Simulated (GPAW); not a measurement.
## Monolayer GaS, strain -1 %: surface electronic structure

How far below the vacuum do the levels of monolayer GaS, strain -1 % lie, and where along the normal do they sit?

Main program and level: GPAW 26.7.0; DFT, PBEsol, PAW datasets of GPAW, plane waves, scalar-relativistic.

## Step 1: The starting structure

The cell holds 4 atoms: 2 S and 2 Ga. Cell: a = 3.549 Å, b = 3.549 Å, c = 19.650 Å, α = 90.0°, β = 90.0°, γ = 120.0°. It derives from GaS. How the cell was made: sheets cut from a layered crystal; 1 sheet; biaxial strain (%): -1. Regions: L1, 1 atom (1 S); L2, 1 atom (1 Ga); L3, 1 atom (1 Ga); rest, 1 atom (1 S). Vacuum lies along c.

Structure file:

```xyz
4
Lattice="3.5492 0.0000 0.0000 -1.7746 3.0737 0.0000 0.0000 0.0000 19.6500" Properties=species:S:1:pos:R:3
S     1.7746    1.0246   12.1500
Ga    0.0000    2.0491   11.0650
Ga    0.0000    2.0491    8.5850
S     1.7746    1.0246    7.5000
```

## Step 2: Relaxing the atoms

The cut or typed positions aren't at rest, and spectra shift with geometry, so the relaxation comes first.

File run.py:

```python
import json
import numpy as np
from ase import Atoms
from ase.parallel import paropen
from gpaw import GPAW, PW, FermiDirac, Mixer, MixerDif, setup_paths
from ase.constraints import FixAtoms
from ase.optimize import BFGS

setup_paths.insert(0, '.')
atoms = Atoms(['S', 'Ga', 'Ga', 'S'],
              cell=[[3.54915, 0.0, 0.0], [-1.774575, 3.073654, 0.0], [0.0, 0.0, 19.65]],
              scaled_positions=[[0.666667, 0.333333, 0.618321], [0.333333, 0.666667, 0.563104], [0.333333, 0.666667, 0.436896], [0.666667, 0.333333, 0.381679]],
              pbc=(True, True, True))
params = dict(mode=PW(420),
              xc='PBEsol',
              kpts={'size': (6, 6, 1), 'gamma': True},
              occupations=FermiDirac(0.02),
              nbands=-8,
              maxiter=200,
              txt='gs.txt',
              mixer=Mixer(0.05, 8, 80))
atoms.calc = calc = GPAW(**params)
opt = BFGS(atoms, trajectory='relax.traj', logfile='relax.log')
done = opt.run(fmax=0.03, steps=45)
atoms.get_potential_energy()
ef = calc.get_fermi_level()
nk, ns = len(calc.get_ibz_k_points()), calc.get_number_of_spins()
out = dict(free=atoms.get_potential_energy(force_consistent=True), ef=ef, nel=calc.get_number_of_electrons(), cell=atoms.cell[:], frac=atoms.get_scaled_positions(wrap=False),
           eig=[[calc.get_eigenvalues(k, s) for k in range(nk)] for s in range(ns)], forces=atoms.get_forces(apply_constraint=False), done=bool(done))
out['v'] = calc.get_electrostatic_potential().mean(axis=(0, 1))
with paropen('out.json', 'w') as f:
    json.dump(out, f, default=lambda a: a.tolist())
```

Run with:

```
gpaw-setup -f PBEsol S > setup.log
gpaw-setup -f PBEsol Ga > setup.log
OMP_NUM_THREADS=1 mpirun -n 2 gpaw python run.py > run.log
```

Numbers of over 12 decimals in the logs are rounded to 6 here.

Log:

```text
__  _  _
 | _ |_)|_||  |
 |__||  | ||/\| - 26.7.0

units:  Angstrom and eV
cores:  2
OpenMP: True

Versions:

Paths:
        _gpaw.cpython-312-x86_64-linux-gnu.so

Git-hashes:

OMP_NUM_THREADS: 1

Environment variables:
  GPAW_CPUPY:          False
  GPAW_DEBUG:          False
  GPAW_MPI_BACKEND:    cgpaw
  GPAW_MPI_OPTIONS:    None
  GPAW_NO_C_EXTENSION: False
  GPAW_NO_GPU_MPI:     False
  GPAW_TRACE:          False
  GPAW_USE_GPUS:       False

Input parameters:
  mode=PW(ecut=420.0),
  kpts=MonkhorstPack(size=(6, 6, 1), gamma=True),
  maxiter=200,
  mixer=Pulay(name='pulay', nmaxold=8, beta=0.05, weight=80, sigma=0.015, g_ss=None),
  nbands=-8,
  occupations=Occupations(name='fermi-dirac', width=0.02, fixmagmom=False),
  xc=XC(name='PBEsol')

Diagonalizing LCAO Hamiltonian
Converting LCAO to pw mode

           S
        Ga

        Ga

           S

Atoms  # Å, Bohr magnetons
|   | symbol |         x |        y |         z |    initial magnetic moments |
|---|--------|-----------|----------|-----------|-----------------------------|
| 0 |      S |  1.774577 | 1.024550 | 12.150008 | ( 0.0000,  0.0000,  0.0000) |
| 1 |     Ga | -0.000002 | 2.049104 | 11.064994 | ( 0.0000,  0.0000,  0.0000) |
| 2 |     Ga | -0.000002 | 2.049104 |  8.585006 | ( 0.0000,  0.0000,  0.0000) |
| 3 |      S |  1.774577 | 1.024550 |  7.499992 | ( 0.0000,  0.0000,  0.0000) |

Unit cell  # Å
| periodic |         x |        y |         z |   lengths |     angles |
|----------|-----------|----------|-----------|-----------|------------|
|      yes |  3.549150 | 0.000000 |  0.000000 |  3.549150 |  90.000000 |
|      yes | -1.774575 | 3.073654 |  0.000000 |  3.549150 |  90.000000 |
|      yes |  0.000000 | 0.000000 | 19.650000 | 19.650000 | 120.000000 |

Number of symmetries: 2
Symmetry operations  # r_c * U_cc + t_c -> r_c
|   | kind |            matrix            |
|---|------|------------------------------|
| 0 |  E   |  1, 0, 0,  0, 1, 0,  0, 0, 1 |
| 1 |  σ   |  1, 0, 0,  0, 1, 0,  0, 0,-1 |

BZ-sampling:
  Number of BZ points: 36
  Number of IBZ points: 20

  Monkhorst-Pack size: [6, 6, 1]
  Monkhorst-Pack shift: [0.083333, 0.083333, 0.0]

K-points  # in reciprocal-cell coordinates
|     |                                coordinates |     weight |
|-----|--------------------------------------------|------------|
|   0 | (  0.00000000,   0.00000000,   0.00000000) | 0.02777778 |
|   1 | (  0.00000000,   0.16666667,   0.00000000) | 0.05555556 |
|   2 | (  0.00000000,   0.33333333,   0.00000000) | 0.05555556 |
|   3 | (  0.00000000,   0.50000000,   0.00000000) | 0.02777778 |
|   4 | (  0.16666667,  -0.33333333,   0.00000000) | 0.05555556 |
|   5 | (  0.16666667,  -0.16666667,   0.00000000) | 0.05555556 |
|   6 | (  0.16666667,   0.00000000,   0.00000000) | 0.05555556 |
|   7 | (  0.16666667,   0.16666667,   0.00000000) | 0.05555556 |
|   8 | (  0.16666667,   0.33333333,   0.00000000) | 0.05555556 |
|   9 | (  0.16666667,   0.50000000,   0.00000000) | 0.05555556 |
| ... |                                            |            |
|  19 | (  0.50000000,   0.50000000,   0.00000000) | 0.02777778 |

Plane wave coefficients: 4224
Cutoff: 420.0 eV

Spin-components: 1 (collinear spins)
Bands:           17
Projectors:      20
Spin-degeneracy: 2
Datatype:        complex128

  Storage: CPU
  Wave functions: 22_581_440 bytes (11_290_720 per core)
  Projectors: 30_551_360 bytes (15_275_680 per core)

Parallelization:
  kpt:    2
  domain: 1
  band:   1

Density:
  Valence electrons: 18.0
  Components: 1
  Grid points: [18 18 96]
  Charge: 0.0  # |e|

Potential:
  Grid points: [18 18 96]

species:
  S:
    name:    Sulfur
    Z:       16.0
    valence: 6
    core:    10
    charge:  0.0  # [|e|]
    compensation charges:
      type: gauss
      rc: 0.24  # [Å]
      lmax: 2
    cutoffs:
      filter: 1.77  # [Å]
      core: 1.66  # [Å]
    projectors
    | kind |    occ | energy [eV] | rcut [Å] |
    |------|--------|-------------|----------|
    |   3s |  2.000 |     -17.192 |    0.974 |
    |   3p |  4.000 |      -6.978 |    0.979 |
    |    s |        |      10.020 |    0.974 |
    |    p |        |      20.234 |    0.979 |
    |    d |        |       0.000 |    0.900 |

    Using partial waves for S as LCAO basis

  Ga:
    name:    Gallium
    Z:       31.0
    valence: 3
    core:    28
    charge:  0.0  # [|e|]
    compensation charges:
      type: gauss
      rc: 0.37  # [Å]
      lmax: 2
    cutoffs:
      filter: 2.06  # [Å]
      core: 4.17  # [Å]
    projectors
    | kind |    occ | energy [eV] | rcut [Å] |
    |------|--------|-------------|----------|
    |   4s |  2.000 |      -8.959 |    1.164 |
    |   4p |  1.000 |      -2.572 |    1.164 |
    |    s |        |      18.252 |    1.164 |
    |    p |        |      24.640 |    1.164 |
    |    d |        |       0.000 |    1.164 |

    Using partial waves for Ga as LCAO basis

Reference energy: -127369.269447  # eV

eigensolver:
  PPCG
  Converge bands: occupied
  niter=2

density mixing:
  Pulay-Mixer
  Linear mixing parameters: 0.05
  Old densities: 8
  Fourier metric: weight=80, sigma=0.015

occupation numbers:
  Fermi-Dirac:
    width: 0.0200  # eV

poisson solver:
  ecut: 3360.0  # eV

xc functional:
  name: PBEsol with 2 nearest neighbor stencil

Initialization done in: 3.145 s

convergence criteria:
- Maximum [total energy] change in last 3 cyles: 0.0005 eV / valence electron
- Maximum integral of absolute [dens]ity change: 0.0001 electrons / valence electron
- Maximum integral of absolute [eigenst]ate change: 4e-08 eV^2 / valence electron
maximum number of iterations: 200

SCF iterations
|iter     |     time |      energy | eigst |  dens |
|---------|----------|-------------|-------|-------|
|iter:   1|          |  -18.247199 | -0.19 |       |
|iter:   2|          |  -18.200670 | -1.68 | -0.93 |
|iter:   3|          |  -17.971181 | -2.07 | -0.97 |
|iter:   4|          |  -17.946935 | -2.76 | -1.22 |
|iter:   5|          |  -17.926732 | -2.48 | -1.33 |
|iter:   6|          |  -17.934805 | -2.97 | -1.64 |
|iter:   7|          |  -17.921676 | -3.02 | -1.84 |
|iter:   8|          |  -17.921715 | -4.64 | -2.61 |
|iter:   9|          |  -17.921615c| -4.87 | -2.73 |
|iter:  10|          |  -17.921626c| -5.87 | -3.42 |
|iter:  11|          |  -17.921614c| -5.94 | -3.27 |
|iter:  12|          |  -17.921614c| -7.40c| -4.02c|

Converged in 12 steps
SCF loop duration: 13.160 s (1.097 s/step)
Energy contributions relative to reference atoms: (reference = -127369.269447)

Energy contributions:
  Kinetic:          42.602545
  Coulomb:         -38.287773
  Zero:              0.117528
  External:          0.000000
  Xc:              -22.353914
  Entropy:          -0.000000
  Spinorbit:         0.000000
  ----------------------------
  Free energy:     -17.921614
  Extrapolated:    -17.921614

dipole moment: (-0.768476, 0.443620, -0.000285)  # |e|*Ang

Fermi level: -1.095
Eigenvalues  # (at kpt = [0.000, 0.000, 0.000])
| band index |      eig [eV] | occ [0-2] |
|------------|---------------|-----------|
|          0 |       -15.823 |     2.000 |
|          1 |       -15.637 |     2.000 |
|          2 |        -8.296 |     2.000 |
|          3 |        -5.707 |     2.000 |
|          4 |        -3.073 |     2.000 |
|          5 |        -3.072 |     2.000 |
|          6 |        -2.984 |     2.000 |
|          7 |        -2.984 |     2.000 |
|          8 |        -2.390 |     2.000 |
|          9 |         0.477 |     0.000 |
|         10 |         1.464 |     0.000 |
|         11 |         3.252 |     0.000 |
|         12 |         3.252 |     0.000 |
|         13 |         3.604 |     0.000 |
|         14 |         3.621 |     0.000 |
|         15 |         4.349 |     0.000 |
|         16 |         4.349 |     0.000 |

Gap: 2.497 eV
Transition (v -> c):
  (s=0, k=5, n=8, [0.17, -0.17, 0.00]) -> (s=0, k=19, n=9, [0.50, 0.50, 0.00])
Direct/indirect transitions are different
Direct gap: 2.867 eV
Transition at: (s=0, k=0, n=8, [0.00, 0.00, 0.00])

Forces  # eV/Ang
|        x |        y |        z |
|----------|----------|----------|
| -0.00002 |  0.00001 |  0.34801 |  # S    0
|  0.00003 | -0.00002 | -0.55752 |  # Ga   1
|  0.00003 | -0.00002 |  0.55752 |  # Ga   2
| -0.00002 |  0.00001 | -0.34801 |  # S    3

Force computation time: 0.119  # s

           S
        Ga

        Ga

           S

Atoms  # Å, Bohr magnetons
|   | symbol |         x |        y |         z |    initial magnetic moments |
|---|--------|-----------|----------|-----------|-----------------------------|
| 0 |      S |  1.774577 | 1.024550 | 12.154979 | ( 0.0000,  0.0000,  0.0000) |
| 1 |     Ga | -0.000001 | 2.049103 | 11.057029 | ( 0.0000,  0.0000,  0.0000) |
| 2 |     Ga | -0.000001 | 2.049103 |  8.592971 | ( 0.0000,  0.0000,  0.0000) |
| 3 |      S |  1.774577 | 1.024550 |  7.495021 | ( 0.0000,  0.0000,  0.0000) |

Unit cell  # Å
| periodic |         x |        y |         z |   lengths |     angles |
|----------|-----------|----------|-----------|-----------|------------|
|      yes |  3.549150 | 0.000000 |  0.000000 |  3.549150 |  90.000000 |
|      yes | -1.774575 | 3.073654 |  0.000000 |  3.549150 |  90.000000 |
|      yes |  0.000000 | 0.000000 | 19.650000 | 19.650000 | 120.000000 |

Initialization done in: 0.297 s

convergence criteria:
- Maximum [total energy] change in last 3 cyles: 0.0005 eV / valence electron
- Maximum integral of absolute [dens]ity change: 0.0001 electrons / valence electron
- Maximum integral of absolute [eigenst]ate change: 4e-08 eV^2 / valence electron
maximum number of iterations: 200

SCF iterations
|iter     |     time |      energy | eigst |  dens |
|---------|----------|-------------|-------|-------|
|iter:   1|          |  -17.933597 | -3.32 |       |
|iter:   2|          |  -17.933262 | -4.98 | -2.42 |
|iter:   3|          |  -17.931674c| -3.87 | -2.47 |
|iter:   4|          |  -17.931667c| -5.50 | -2.87 |
|iter:   5|          |  -17.931532c| -5.26 | -2.90 |
|iter:   6|          |  -17.931530c| -6.78 | -3.07 |
|iter:   7|          |  -17.931528c| -7.73c| -3.07 |
|iter:   8|          |  -17.931481c| -5.04 | -3.09 |
|iter:   9|          |  -17.931479c| -6.19 | -3.44 |
|iter:  10|          |  -17.931475c| -6.61 | -3.56 |
|iter:  11|          |  -17.931475c| -7.96c| -4.51c|

Converged in 11 steps
SCF loop duration: 11.816 s (1.074 s/step)
Energy contributions relative to reference atoms: (reference = -127369.269447)

Energy contributions:
  Kinetic:          41.739422
  Coulomb:         -37.575626
  Zero:              0.116880
  External:          0.000000
  Xc:              -22.212150
  Entropy:          -0.000000
  Spinorbit:         0.000000
  ----------------------------
  Free energy:     -17.931475
  Extrapolated:    -17.931475

dipole moment: (-0.764012, 0.441073, -0.000139)  # |e|*Ang

Fermi level: -1.095
Eigenvalues  # (at kpt = [0.000, 0.000, 0.000])
| band index |      eig [eV] | occ [0-2] |
|------------|---------------|-----------|
|          0 |       -15.794 |     2.000 |
|          1 |       -15.605 |     2.000 |
|          2 |        -8.354 |     2.000 |
|          3 |        -5.719 |     2.000 |
|          4 |        -3.040 |     2.000 |
|          5 |        -3.040 |     2.000 |
|          6 |        -2.950 |     2.000 |
|          7 |        -2.950 |     2.000 |
|          8 |        -2.433 |     2.000 |
|          9 |         0.485 |     0.000 |
|         10 |         1.487 |     0.000 |
|         11 |         3.248 |     0.000 |
|         12 |         3.248 |     0.000 |
|         13 |         3.607 |     0.000 |
|         14 |         3.631 |     0.000 |
|         15 |         4.384 |     0.000 |
|         16 |         4.384 |     0.000 |

Gap: 2.523 eV
Transition (v -> c):
  (s=0, k=5, n=8, [0.17, -0.17, 0.00]) -> (s=0, k=19, n=9, [0.50, 0.50, 0.00])
Direct/indirect transitions are different
Direct gap: 2.917 eV
Transition at: (s=0, k=0, n=8, [0.00, 0.00, 0.00])

Forces  # eV/Ang
|        x |        y |        z |
|----------|----------|----------|
| -0.00002 |  0.00002 |  0.21927 |  # S    0
|  0.00002 | -0.00002 | -0.33529 |  # Ga   1
|  0.00002 | -0.00002 |  0.33529 |  # Ga   2
| -0.00002 |  0.00002 | -0.21927 |  # S    3

Force computation time: 0.116  # s

           S
        Ga

        Ga

           S

Atoms  # Å, Bohr magnetons
|   | symbol |         x |        y |         z |    initial magnetic moments |
|---|--------|-----------|----------|-----------|-----------------------------|
| 0 |      S |  1.774576 | 1.024551 | 12.163005 | ( 0.0000,  0.0000,  0.0000) |
| 1 |     Ga | -0.000001 | 2.049103 | 11.044756 | ( 0.0000,  0.0000,  0.0000) |
| 2 |     Ga | -0.000001 | 2.049103 |  8.605244 | ( 0.0000,  0.0000,  0.0000) |
| 3 |      S |  1.774576 | 1.024551 |  7.486995 | ( 0.0000,  0.0000,  0.0000) |

Unit cell  # Å
| periodic |         x |        y |         z |   lengths |     angles |
|----------|-----------|----------|-----------|-----------|------------|
|      yes |  3.549150 | 0.000000 |  0.000000 |  3.549150 |  90.000000 |
|      yes | -1.774575 | 3.073654 |  0.000000 |  3.549150 |  90.000000 |
|      yes |  0.000000 | 0.000000 | 19.650000 | 19.650000 | 120.000000 |

Initialization done in: 0.276 s

convergence criteria:
- Maximum [total energy] change in last 3 cyles: 0.0005 eV / valence electron
- Maximum integral of absolute [dens]ity change: 0.0001 electrons / valence electron
- Maximum integral of absolute [eigenst]ate change: 4e-08 eV^2 / valence electron
maximum number of iterations: 200

SCF iterations
|iter     |     time |      energy | eigst |  dens |
|---------|----------|-------------|-------|-------|
|iter:   1|          |  -17.942788 | -2.93 |       |
|iter:   2|          |  -17.941884 | -4.59 | -2.22 |
|iter:   3|          |  -17.937834c| -3.51 | -2.26 |
|iter:   4|          |  -17.937772c| -5.23 | -2.66 |
|iter:   5|          |  -17.937308c| -4.70 | -2.72 |
|iter:   6|          |  -17.937317c| -6.14 | -2.93 |
|iter:   7|          |  -17.937199c| -4.91 | -2.91 |
|iter:   8|          |  -17.937198c| -6.12 | -3.54 |
|iter:   9|          |  -17.937192c| -6.44 | -3.50 |
|iter:  10|          |  -17.937191c| -7.13 | -4.07c|
|iter:  11|          |  -17.937191c| -7.83c| -4.45c|

Converged in 11 steps
SCF loop duration: 11.649 s (1.059 s/step)
Energy contributions relative to reference atoms: (reference = -127369.269447)

Energy contributions:
  Kinetic:          40.471573
  Coulomb:         -36.535887
  Zero:              0.120320
  External:          0.000000
  Xc:              -21.993198
  Entropy:          -0.000000
  Spinorbit:         0.000000
  ----------------------------
  Free energy:     -17.937191
  Extrapolated:    -17.937191

dipole moment: (-0.757341, 0.437228, -0.000115)  # |e|*Ang

Fermi level: -1.095
Eigenvalues  # (at kpt = [0.000, 0.000, 0.000])
| band index |      eig [eV] | occ [0-2] |
|------------|---------------|-----------|
|          0 |       -15.747 |     2.000 |
|          1 |       -15.554 |     2.000 |
|          2 |        -8.445 |     2.000 |
|          3 |        -5.736 |     2.000 |
|          4 |        -2.989 |     2.000 |
|          5 |        -2.989 |     2.000 |
|          6 |        -2.898 |     2.000 |
|          7 |        -2.898 |     2.000 |
|          8 |        -2.498 |     2.000 |
|          9 |         0.496 |     0.000 |
|         10 |         1.524 |     0.000 |
|         11 |         3.239 |     0.000 |
|         12 |         3.239 |     0.000 |
|         13 |         3.612 |     0.000 |
|         14 |         3.648 |     0.000 |
|         15 |         4.438 |     0.000 |
|         16 |         4.438 |     0.000 |

Gap: 2.559 eV
Transition (v -> c):
  (s=0, k=5, n=8, [0.17, -0.17, 0.00]) -> (s=0, k=19, n=9, [0.50, 0.50, 0.00])
Direct/indirect transitions are different
Direct gap: 2.994 eV
Transition at: (s=0, k=0, n=8, [0.00, 0.00, 0.00])

Forces  # eV/Ang
|        x |        y |        z |
|----------|----------|----------|
| -0.00001 |  0.00000 |  0.02058 |  # S    0
|  0.00001 | -0.00000 |  0.02143 |  # Ga   1
|  0.00001 | -0.00000 | -0.02143 |  # Ga   2
| -0.00001 |  0.00000 | -0.02058 |  # S    3

Force computation time: 0.130  # s
```

It took 43 s on 2 MPI ranks of Intel Xeon at 2.80GHz (Skylake/Cascade Lake), shared host; 84 s of CPU time.

The steps of the relaxation:

```tsv
step	energy less that of the first step (eV)	largest force (eV/Å)
1	0.0000	0.5575
2	-0.0099	0.3353
3	-0.0156	0.0214
```

The atoms that moved most (Å):

```tsv
atom	dx	dy	dz	length
Ga2	0.000	0.000	-0.020	0.020
Ga3	0.000	0.000	0.020	0.020
S1	0.000	0.000	0.013	0.013
S4	0.000	0.000	-0.013	0.013
```

Final coordinates:

```cif
data_structure
_symmetry_space_group_name_H-M 'P 1'
_symmetry_Int_Tables_number 1
_cell_length_a 3.5492
_cell_length_b 3.5491
_cell_length_c 19.6500
_cell_angle_alpha 90.000
_cell_angle_beta 90.000
_cell_angle_gamma 120.000
_cell_volume 214.36
loop_
_atom_site_label
_atom_site_type_symbol
_atom_site_fract_x
_atom_site_fract_y
_atom_site_fract_z
_atom_site_occupancy
S1 S 0.66667 0.33333 0.61898 1
Ga2 Ga 0.33333 0.66667 0.56207 1
Ga3 Ga 0.33333 0.66667 0.43793 1
S4 S 0.66667 0.33333 0.38102 1
```

A gap read on the k-mesh alone can miss the band edges.

This step gave:

```yaml
free_energy: -17.94 eV
fermi_energy: -1.095 eV
gap_on_the_k_mesh: 2.559 eV
ionisation_potential_upper_face: 6.376 eV
upper_vacuum_level_less_the_lowest_empty_level_kohn_sham_affinity: 3.817 eV
ionisation_potential_lower_face: 6.376 eV
```

The relaxation ends 3.9 meV an atom lower, with a reported largest force of 0.021 eV/Å.

(Continued in part 2 of 2.)

[Logs are printed without paths, hosts, clocks, repeated set-up lines and the standing remarks that a program may print on its own settings, such as how far it seeks lower states.]

[Hosts, paths, dates, database ids (printed as entryN), source tags and the programs' standing remarks are cut or masked in the printed files.]

[Maps of the electrostatic potential energy from the unnamed code leave out the sawtooth potential of an applied field or a dipole correction, so their vacuum need not be flat; work functions include it.]
